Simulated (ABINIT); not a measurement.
# Calcium (Fm-3m): phonons and their coupling to the electrons, part 5 of 5

Aim: phonons of metallic Calcium (Fm-3m) and how strongly they couple to the electrons.

ABINIT 10.8.3; DFT PBE, scalar-relativistic, plane waves, PseudoDojo norm-conserving pseudopotentials.

So far, electron-phonon coupling constant: step 10 (electron-phonon sums) 0.142. Also logarithmic mean frequency weighted by the coupling (K): step 10 172. The relaxed cell has a = 5.528 Å (conventional setting).

### Step 11. Electron-phonon sums

The same sum with Gaussians of 0.14 eV shows how far λ hangs on the way of summing.

Contents of eph.abi:

```
# electron-phonon driver
optdriver 7
eph_task 1
getwfk_filepath "nscfo_WFK"
getddb_filepath "all_DDB"
getdvdb_filepath "all_DVDB"
ddb_ngqpt 4 4 4
eph_intmeth 1
eph_fsmear 0.005
eph_fsewin 0.15
symdynmat 0
dipdip 0
dipquad 0
quadquad 0
ph_ngqpt 12 12 12
ph_nqshift 1
ph_qshift 0.0 0.0 0.0
ph_intmeth 1
ph_smear 3.0 meV
ph_ndivsm 8
ph_nqpath 3
ph_qpath 
    0.0 0.0 0.0
    0.5 0.0 0.5
    0.625 0.25 0.625
prtphdos 0

# basis, mesh and filling
ecut 28.0
ngkpt 24 24 24
nshiftk 1
shiftk 0.0 0.0 0.0
istwfk *1
occopt 7
tsmear 0.01
nband 11
nstep 100
diemac 1000000.0
prtebands 0
prtgsr 0

# cell and atoms
acell 3*1.0 Angstrom
rprim 
    0.0 2.76386458 2.76386458
    2.76386458 0.0 2.76386458
    2.76386458 2.76386458 0.0
ntypat 1
znucl 20
natom 1
typat 1
xred 
    0.0 0.0 0.0
pp_dirpath "./pseudo"
pseudos "Ca.upf"
```

The run is started by

```bash
$ OMP_NUM_THREADS=1 mpirun -n 8 abinit eph.abi > eph.log
```

eph.abo, the main output file:

```text
[banners, grids, parts of the stress and lines that vanish by symmetry left out]
- input  file    -> eph.abi
- output file    -> eph.abo
- root for input  files -> ephi
- root for output files -> epho

 Symmetries : space group Fm -3 m (#225); Bravais cF (face-center cubic)
================================================================================
 Values of the parameters that define the memory need of the present run
     intxc =       0    ionmov =       0      iscf =       7    lmnmax =       6
     lnmax =       6     mgfft =      36  mpssoang =       3    mqgrid =    3001
     natom =       1  nloc_mem =       1    nspden =       1   nspinor =       1
    nsppol =       1      nsym =      48    n1xccc =    2501    ntypat =       1
    occopt =       7   xclevel =       2
-    mband =          11        mffmem =           1         mkmem =          52
       mpw =        2044          nfft =       46656          nkpt =         413
================================================================================
================================================================================

--------------------------------------------------------------------------------
------------- Echo of variables that govern the present computation ------------
--------------------------------------------------------------------------------
-
- outvars: echo of selected default values
-   iomode0 =  0 , fftalg0 =312 , wfoptalg0 =  0
-
- outvars: echo of global parameters not present in the input file
-  max_nthreads =    1
-
 -outvars: echo values of preprocessed input variables --------
            acell      1.8897261259E+00  1.8897261259E+00  1.8897261259E+00 Bohr
              amu      4.00780000E+01
        ddb_ngqpt        4    4    4
           dipdip           0
          dipquad           0
             ecut      2.80000000E+01 Hartree
       eph_fsewin      1.50000000E-01 Hartree
       eph_fsmear      5.00000000E-03 Hartree
      eph_intmeth           1
-          fftalg         312
           istwfk        1    0    0    0    0    0    0    0    0    0
                         0    0    1    0    0    0    0    0    0    0
                         0    0    0    0    0    0    0    0    0    0
                         0    0    0    0    0    0    0    0    0    0
                         0    0    0    0    0    0    0    0    0    0
                       outvar_i_n : Printing only first  50 k-points.
              ixc     -101130
              kpt      0.00000000E+00  0.00000000E+00  0.00000000E+00
                       4.16666667E-02  0.00000000E+00  0.00000000E+00
                       8.33333333E-02  0.00000000E+00  0.00000000E+00
                       1.25000000E-01  0.00000000E+00  0.00000000E+00
                       [...]
                       outvar_i_n : Printing only first  50 k-points.
         kptrlatt       24    0    0      0   24    0      0    0   24
          kptrlen      1.77272703E+02
P           mkmem          52
            natom           1
            nband          11
            ngfft          36      36      36
             nkpt         413
            nstep         100
             nsym          48
           ntypat           1
              occ      2.000000  2.000000  2.000000  2.000000  2.000000  0.000000
                       0.000000  0.000000  0.000000  0.000000  0.000000
                       2.000000  2.000000  2.000000  2.000000  2.000000  0.000000
                       0.000000  0.000000  0.000000  0.000000  0.000000
                       [...]
                       prtocc : prtvol=0, do not print more k-points.
           occopt           7
        optdriver           7
       ph_intmeth        1
        ph_ndivsm           8
         ph_ngqpt       12   12   12
        ph_nqpath           3
         ph_smear      1.10247967E-04 Hartree
        prtebands           0
           prtgsr           0
         prtphdos           0
         quadquad           0
            rprim      0.0000000000E+00  2.7638645800E+00  2.7638645800E+00
                       2.7638645800E+00  0.0000000000E+00  2.7638645800E+00
                       2.7638645800E+00  2.7638645800E+00  0.0000000000E+00
          spgroup         225
        symdynmat        0
           symrel      1  0  0   0  1  0   0  0  1      -1  0  0   0 -1  0   0  0 -1
                       0 -1  1   0 -1  0   1 -1  0       0  1 -1   0  1  0  -1  1  0
                      -1  0  0  -1  0  1  -1  1  0       1  0  0   1  0 -1   1 -1  0
                       0  1 -1   1  0 -1   0  0 -1       0 -1  1  -1  0  1   0  0  1
                       [...]
            typat      1
              wtk        0.00007    0.00058    0.00058    0.00058    0.00058    0.00058
                         0.00058    0.00058    0.00058    0.00058    0.00058    0.00058
                         0.00029    0.00043    0.00174    0.00174    0.00174    0.00174
                         0.00174    0.00174    0.00174    0.00174    0.00174    0.00174
                       [...]
                       outvars : Printing only first  50 k-points.
            znucl       20.00000

================================================================================

 chkinp: Checking input parameters for consistency.

================================================================================
== DATASET  1 ==================================================================
-   mpi_nproc: 8, omp_nthreads: 1 (-1 if OMP is not activated)

--- !DatasetInfo
iteration_state: {dtset: 1, }
dimensions: {natom: 1, nkpt: 413, mband: 11, nsppol: 1, nspinor: 1, nspden: 1, mpw: 2044, }
cutoff_energies: {ecut:  28.0, pawecutdg:  -1.0, }
electrons: {nelect:   1.00000000E+01, charge:   0.00000000E+00, occopt:   7.00000000E+00, tsmear:   1.00000000E-02, }
meta: {optdriver: 7, eph_task: 1, }
...

 mkfilename: getwfk from: nscfo_WFK

 mkfilename: getddb from: all_DDB

 mkfilename: getdvdb from: all_DVDB

- Reading GS states from WFK file: nscfo_WFK
- Reading DDB from file: all_DDB
- Reading DVDB from file: all_DVDB

  ==== Info on the Cryst% object ====
 Real(R)+Recip(G) space primitive vectors, cartesian coordinates (Bohr,Bohr^-1):
 R(1)=  0.0000000  5.2229471  5.2229471  G(1)= -0.0957314  0.0957314  0.0957314
 R(2)=  5.2229471  0.0000000  5.2229471  G(2)=  0.0957314 -0.0957314  0.0957314
 R(3)=  5.2229471  5.2229471  0.0000000  G(3)=  0.0957314  0.0957314 -0.0957314
 Unit cell volume ucvol=  2.8495539E+02 bohr^3
 Angles (23,13,12)=  6.00000000E+01  6.00000000E+01  6.00000000E+01 degrees
 Time-reversal symmetry is present
 Reduced atomic positions [iatom, xred, symbol]:
    1)    0.0000000  0.0000000  0.0000000  Ca

 DDB file with 8 blocks has been read.
- Cannot find dielectric tensor and Born effective charges in DDB file: all_DDB
 Values initialized with zeros.
- Cannot find quadrupole tensor in DDB file: all_DDB
 Values initialized with zeros.
       Homogeneous q point set in the B.Z.
 Grid q points  :       64
  1)   0.00000000E+00  0.00000000E+00  0.00000000E+00
  2)   2.50000000E-01  0.00000000E+00  0.00000000E+00
  3)   5.00000000E-01  0.00000000E+00  0.00000000E+00
  4)  -2.50000000E-01  0.00000000E+00  0.00000000E+00
  5)   0.00000000E+00  2.50000000E-01  0.00000000E+00
  6)   2.50000000E-01  2.50000000E-01  0.00000000E+00
  7)   5.00000000E-01  2.50000000E-01  0.00000000E+00
  8)  -2.50000000E-01  2.50000000E-01  0.00000000E+00
  9)   0.00000000E+00  5.00000000E-01  0.00000000E+00
 10)   2.50000000E-01  5.00000000E-01  0.00000000E+00
 11)   5.00000000E-01  5.00000000E-01  0.00000000E+00
 12)  -2.50000000E-01  5.00000000E-01  0.00000000E+00
 13)   0.00000000E+00 -2.50000000E-01  0.00000000E+00
 14)   2.50000000E-01 -2.50000000E-01  0.00000000E+00
[...]
58)   2.50000000E-01  5.00000000E-01 -2.50000000E-01
 59)   5.00000000E-01  5.00000000E-01 -2.50000000E-01
 60)  -2.50000000E-01  5.00000000E-01 -2.50000000E-01
 61)   0.00000000E+00 -2.50000000E-01 -2.50000000E-01
 62)   2.50000000E-01 -2.50000000E-01 -2.50000000E-01
 63)   5.00000000E-01 -2.50000000E-01 -2.50000000E-01
 64)  -2.50000000E-01 -2.50000000E-01 -2.50000000E-01

 The interatomic forces have been obtained

--- Pseudopotential description ------------------------------------------------
- pspini: atom type   1  psp file is ./pseudo/Ca.upf

   1.23347192E+02                                ecore*ucvol(ha*bohr**3)
--------------------------------------------------------------------------------

 Linear tetrahedron method.
 Mesh step:  10.0 (meV) with npts: 5704
 From emin: -42.0 to emax:  15.0 (eV)
 Number of k-points in the IBZ: 413
 Fermi level:   3.82052981E+00 (eV)
 Total electron DOS at Fermi level in states/eV:   1.58682722E+00
 Total number of electrons at eF:   10.0

- Writing electron DOS to file: epho_EDOS

 ==== Fermi surface info ====
 FS integration done with gaussian method and broadening:  0.1 (meV)
 Total number of k-points in the full mesh: 13824
 For spin: 1
    Number of BZ k-points close to the Fermi surface: 13824 [100.0 %]
    Maximum number of bands crossing the Fermi level: 6
    min band: 5
    Max band: 10

 q-point =    0.000000E+00    0.000000E+00    0.000000E+00
 Mode number    Frequency (Ha)  Linewidth (Ha)  Lambda(q,n)
    1        0.000000E+00    0.000000E+00    0.000000E+00
    2        0.000000E+00    0.000000E+00    0.000000E+00
    3        0.000000E+00    0.000000E+00    0.000000E+00

 q-point =    2.500000E-01    0.000000E+00    0.000000E+00
 Mode number    Frequency (Ha)  Linewidth (Ha)  Lambda(q,n)
    1        2.404456E-04    5.205449E-07    6.637344E-02
    2        2.404456E-04    5.205423E-07    6.637311E-02
    3        5.222016E-04    2.735101E-06    7.393785E-02

 q-point =    5.000000E-01    0.000000E+00    0.000000E+00
 Mode number    Frequency (Ha)  Linewidth (Ha)  Lambda(q,n)
    1        3.472853E-04    1.278266E-07    7.813006E-03
    2        3.472853E-04    1.278283E-07    7.813112E-03
    3        6.946771E-04    3.041922E-06    4.646777E-02

 q-point =    2.500000E-01    2.500000E-01    0.000000E+00
 Mode number    Frequency (Ha)  Linewidth (Ha)  Lambda(q,n)
    1        4.094970E-04    9.464517E-08    4.160704E-03
    2        4.094970E-04    9.464519E-08    4.160705E-03
    3        5.028156E-04    1.529525E-06    4.459735E-02

 q-point =    5.000000E-01    2.500000E-01    0.000000E+00
 Mode number    Frequency (Ha)  Linewidth (Ha)  Lambda(q,n)
    1        4.777853E-04    3.375619E-07    1.090078E-02
    2        5.265476E-04    5.208604E-07    1.384892E-02
[...]
q-point =   -2.500000E-01    2.500000E-01    0.000000E+00
 Mode number    Frequency (Ha)  Linewidth (Ha)  Lambda(q,n)
[...]
3        6.170447E-04    6.240858E-06    1.208317E-01

 q-point =    5.000000E-01    5.000000E-01    0.000000E+00
 Mode number    Frequency (Ha)  Linewidth (Ha)  Lambda(q,n)
    1        5.812314E-04    1.104502E-07    2.410116E-03
    2        5.812314E-04    1.104502E-07    2.410117E-03
    3        7.495565E-04    2.002284E-06    2.627161E-02

 q-point =   -2.500000E-01    5.000000E-01    2.500000E-01
 Mode number    Frequency (Ha)  Linewidth (Ha)  Lambda(q,n)
    1        4.899445E-04    8.211852E-07    2.521838E-02
    2        6.691818E-04    4.952111E-07    8.152145E-03
    3        6.691818E-04    4.952030E-07    8.152012E-03

 lambda=   0.0967

== END DATASET(S) ==============================================================
================================================================================

 -outvars: echo values of variables after computation
            acell      1.8897261259E+00  1.8897261259E+00  1.8897261259E+00 Bohr
           etotal      0.0000000000E+00
            fcart      0.0000000000E+00  0.0000000000E+00  0.0000000000E+00
           strten      0.0000000000E+00  0.0000000000E+00  0.0000000000E+00
================================================================================
```

The job ended after 3.9 min (8 MPI ranks of Arm Neoverse V1, shared host).

Read from the output:

```yaml
electron_phonon_coupling_constant: 0.0967
logarithmic_mean_frequency_weighted_by_the_coupling: 150.4 K
```

Couplings of single modes at the solved wavevectors; frequencies and widths converted from Hartree. Mode couplings:

| q (fractions) | mode | frequency (cm⁻¹) | lambda | linewidth (GHz) |
| --- | --- | --- | --- | --- |
| 0.25 0 0 | 1 | 52.8 | 0.0664 | 3.43 |
| 0.25 0 0 | 2 | 52.8 | 0.0664 | 3.43 |
| 0.25 0 0 | 3 | 114.6 | 0.0739 | 18 |
| 0.5 0 0 | 1 | 76.2 | 0.0078 | 0.84 |
| 0.5 0 0 | 2 | 76.2 | 0.0078 | 0.84 |
| 0.5 0 0 | 3 | 152.5 | 0.0465 | 20.01 |
| 0.25 0.25 0 | 1 | 89.9 | 0.0042 | 0.62 |
| 0.25 0.25 0 | 2 | 89.9 | 0.0042 | 0.62 |
| 0.25 0.25 0 | 3 | 110.4 | 0.0446 | 10.06 |
| 0.5 0.25 0 | 1 | 104.9 | 0.0109 | 2.22 |
| 0.5 0.25 0 | 2 | 115.6 | 0.0138 | 3.43 |
| 0.5 0.25 0 | 3 | 151.4 | 0.0383 | 16.29 |
| -0.25 0.25 0 | 1 | 74 | 0.0528 | 5.35 |
| -0.25 0.25 0 | 2 | 121.4 | 0.0027 | 0.73 |
| -0.25 0.25 0 | 3 | 135.4 | 0.1208 | 41.06 |
| 0.5 0.5 0 | 1 | 127.6 | 0.0024 | 0.73 |
| 0.5 0.5 0 | 2 | 127.6 | 0.0024 | 0.73 |
| 0.5 0.5 0 | 3 | 164.5 | 0.0263 | 13.17 |
| -0.25 0.5 0.25 | 1 | 107.5 | 0.0252 | 5.4 |
| -0.25 0.5 0.25 | 2 | 146.9 | 0.0082 | 3.26 |
| -0.25 0.5 0.25 | 3 | 146.9 | 0.0082 | 3.26 |

ω_log is not in the output file: it is worked out here from the mode couplings with the weights of the stars. The run also writes an interpolated α²F; it is smeared by 3 meV, which distorts soft spectra, and is not used here.

λ sums to 0.097 on the q mesh, where the acoustic modes at Γ count as zero, against 0.14 by tetrahedra; the strongest single coupling, 0.12, is that of mode 3 at q = (-0.25 0.25 0).

### Step 12. Coupling on the Fermi surface

The same sum with Gaussians of 0.27 eV shows how far λ hangs on the way of summing.

Changes to eph.abi since step 11:

```diff
@@ -8,3 +8,3 @@
 eph_intmeth 1
-eph_fsmear 0.005
+eph_fsmear 0.01
 eph_fsewin 0.15
```

eph.abo, the main output file:

```text
[banners, grids, parts of the stress and lines that vanish by symmetry left out]
- input  file    -> eph.abi
- output file    -> eph.abo
- root for input  files -> ephi
[...]
Symmetries : space group Fm -3 m (#225); Bravais cF (face-center cubic)
[...]
mpw =        2044          nfft =       46656          nkpt =         413
[...]
== DATASET  1 ==================================================================
[...]
cutoff_energies: {ecut:  28.0, pawecutdg:  -1.0, }
[...]
Total number of k-points in the full mesh: 13824
[...]
lambda=   0.0887
[...]
fcart      0.0000000000E+00  0.0000000000E+00  0.0000000000E+00
           strten      0.0000000000E+00  0.0000000000E+00  0.0000000000E+00
================================================================================

[key lines of the parts left out:]
Fermi level:   3.82052981E+00 (eV)
```

Elapsed: 3.9 min, on 8 MPI ranks.

This step gave:

* electron-phonon coupling constant: 0.0887
* logarithmic mean frequency weighted by the coupling: 143.2 K

Couplings of single modes at the solved wavevectors; frequencies and widths converted from Hartree. Mode couplings:

| q (fractions) | mode | frequency (cm⁻¹) | lambda | linewidth (GHz) |
| --- | --- | --- | --- | --- |
| 0.25 0 0 | 1 | 52.8 | 0.0702 | 3.62 |
| 0.25 0 0 | 2 | 52.8 | 0.0702 | 3.62 |
| 0.25 0 0 | 3 | 114.6 | 0.0568 | 13.82 |
| 0.5 0 0 | 1 | 76.2 | 0.0261 | 2.81 |
| 0.5 0 0 | 2 | 76.2 | 0.0261 | 2.81 |
| 0.5 0 0 | 3 | 152.5 | 0.0493 | 21.24 |
| 0.25 0.25 0 | 1 | 89.9 | 0.0131 | 1.96 |
| 0.25 0.25 0 | 2 | 89.9 | 0.0131 | 1.96 |
| 0.25 0.25 0 | 3 | 110.4 | 0.049 | 11.05 |
| 0.5 0.25 0 | 1 | 104.9 | 0.0129 | 2.63 |
| 0.5 0.25 0 | 2 | 115.6 | 0.0185 | 4.58 |
| 0.5 0.25 0 | 3 | 151.4 | 0.0301 | 12.77 |
| -0.25 0.25 0 | 1 | 74 | 0.0416 | 4.22 |
| -0.25 0.25 0 | 2 | 121.4 | 0.0084 | 2.29 |
| -0.25 0.25 0 | 3 | 135.4 | 0.0634 | 21.54 |
| 0.5 0.5 0 | 1 | 127.6 | 0.0045 | 1.36 |
| 0.5 0.5 0 | 2 | 127.6 | 0.0045 | 1.36 |
| 0.5 0.5 0 | 3 | 164.5 | 0.0251 | 12.57 |
| -0.25 0.5 0.25 | 1 | 107.5 | 0.0262 | 5.62 |
| -0.25 0.5 0.25 | 2 | 146.9 | 0.0122 | 4.86 |
| -0.25 0.5 0.25 | 3 | 146.9 | 0.0122 | 4.86 |

ω_log is not in the output file: it is worked out here from the mode couplings with the weights of the stars. The run also writes an interpolated α²F; it is smeared by 3 meV, which distorts soft spectra, and is not used here.

λ sums to 0.089 on the q mesh, where the acoustic modes at Γ count as zero, against 0.14 by tetrahedra; the strongest single coupling, 0.070, is that of mode 1 at q = (0.25 0 0).

### Step 13. The ways of summing compared

On a dense enough mesh, tetrahedra and narrow Gaussians give the same coupling.

λ by way of summing:

| Fermi-surface sums | lambda (q mesh) | ω_log (K) | CPU time (s) |
| --- | --- | --- | --- |
| tetrahedra | 0.1422 | 171.5 | 473.1 |
| Gaussian 0.005 Ha | 0.0967 | 150.4 | 1874 |
| Gaussian 0.01 Ha | 0.0887 | 143.2 | 1869 |

An estimate of Tc was made after this but is left out, as negligible.

On the q mesh λ spans 0.089 to 0.14, the two Gaussian sums agreeing with each other and not with the tetrahedra, so it is not settled.

### Step 14. Outcome

| Item | Value |
| --- | --- |
| space group after relaxation | Fm-3m |
| volume per atom | 42.2 Å³ |
| q mesh | 4×4×4 |
| lowest mode on the q mesh (acoustic ones at the zone centre apart) | 53.1 cm⁻¹ |
| zero-point energy per atom | 20.7 meV |
| heat capacity at 300 K | 24.3 J/(mol atoms K) |
| vibrational entropy at 300 K | 42.1 J/(mol atoms K) |
| electron-phonon coupling constant | 0.142 |
| logarithmic mean frequency weighted by the coupling | 171.5 K |
| density of states at the Fermi level | 1.59 states/eV/cell |
| imaginary modes on the q mesh | none |

What this shows: These meshes don't fix the electron-phonon coupling of Calcium (Fm-3m): λ on the q mesh runs from 0.089 to 0.14 with the way of summing, weak coupling throughout. Calcium (Fm-3m) is dynamically stable on the 4×4×4 mesh; its spectrum reaches 165 cm⁻¹. The base run prints -0.37 GPa, mostly the error of a finite basis; the relaxation, with a smoothed and higher cutoff, had brought the cell to rest. These are harmonic frequencies at zero temperature: anharmonic shifts and linewidths and thermal expansion are left out. In a metal the frequencies hang on the k mesh and the smearing, most of all near Kohn anomalies.

[Host names and launcher messages were left out of these logs when they were recorded.]

[Logs are printed without paths, hosts, clocks, repeated set-up lines and the standing remarks that a program may print on its own settings, such as how far it seeks lower states.]

[Hosts, paths, dates, database ids (printed as entryN), source tags and the programs' standing remarks are cut or masked in the printed files.]
